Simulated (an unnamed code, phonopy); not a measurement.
## Aluminum: free energy at 300 K against volume, fitted and tested on a withheld row

System: Aluminum, 1 Al in the cell, space group Fm-3m. From the study “How Al (Aluminum, Fm-3m) expands on warming”.

Method: DFT LDA, scalar-relativistic, plane waves, PAW (unnamed code). C_P at room temperature is 98 % of the classical 3R an atom; C_V is 93 %, and the rest is expansion work. In this metal the study includes the electrons' free energy, which adds a term that grows with temperature, so the heat capacities need not level off at 3R.

The table, with one value held back:

```
volume (Å³/atom)  free energy at 300 K (meV/atom)
          15.793                                ?
          16.031                             6.50
          16.371                             6.86
          16.668                             9.69
          16.971                            14.71
          17.279                            21.80
```

Q: What free energy at 300 K should the row at volume = 15.793 Å³/atom hold? Fit a suitable law to the other rows.

**Law.** Energy against volume follows the Birch–Murnaghan form, which is a polynomial in the Eulerian strain: second order (which fixes B′ at 4), a parabola in t = (V/16.668)^(−2/3) − 1. In symbols, E = c0 + c1 t + c2 t², with free energy at 300 K in meV/atom.

**Fit.** Least squares on 5 rows gives c0 = 9.6848, c1 = -326.455 and c2 = 7793.36.

```
volume (Å³/atom)          t  computed     fit  computed − fit
          16.031   0.026318      6.50   6.491           0.009
          16.371   0.012058      6.86   6.881          -0.021
          16.668          0      9.69   9.685           0.005
          16.971  -0.011938     14.71  14.693           0.017
          17.279  -0.023715     21.80  21.810          -0.010
```

The slope vanishes at t = 0.02094, so the minimum lies at V = 16.668 × (1 + t)^(−3/2) = 16.16 Å³/atom. There B = V d²E/dV² = (4/9)(1 + t)² (d²E/dt²) / V = 71.6 GPa.

**Prediction.** At volume = 15.793 Å³/atom, t = 0.036603, so the law predicts 8.177 meV/atom. The computed value is 8.27 meV/atom, 0.093 above the prediction. The row lies beyond the fitted rows, so this is an extrapolation. The miss is 6.7 times the rms residual of the fit, 0.014.

Wall times in the study that this comes from, which may hold more runs than are used here (unnamed code, Al, 1 atom), all on 4 threads of Arm Neoverse V1, shared host:

| run | level | k-mesh | cutoff | q-mesh | wall time |
| --- | --- | --- | --- | --- | --- |
| SCF | LDA | 8×8×8 | 420 eV | – | 0.24 s |
| cell relaxation | LDA | 18×18×18 | 420 eV | – | 2.7 s |
| cell relaxation | LDA | 20×20×20 | 420 eV | – | 1.8 s |
| DFPT phonons and thermal expansion | LDA | 20×20×20 | 487.2 eV | 2×2×2 | 2 min |
| DFPT phonons and thermal expansion | LDA | 20×20×20 | 487.2 eV | 4×4×4 | 8.2 min |
| cell relaxation | PBE | 20×20×20 | 420 eV | – | 3.3 s |
| DFPT phonons and thermal expansion | PBE | 20×20×20 | 487.2 eV | 4×4×4 | 8.4 min |

[Logs are printed without paths, hosts, clocks, repeated set-up lines and the standing remarks that a program may print on its own settings, such as how far it seeks lower states.]

[Hosts, paths, dates, database ids (printed as entryN), source tags and the programs' standing remarks are cut or masked in the printed files.]

[A step with changed settings may run another functional than the one named; its input shows which.]
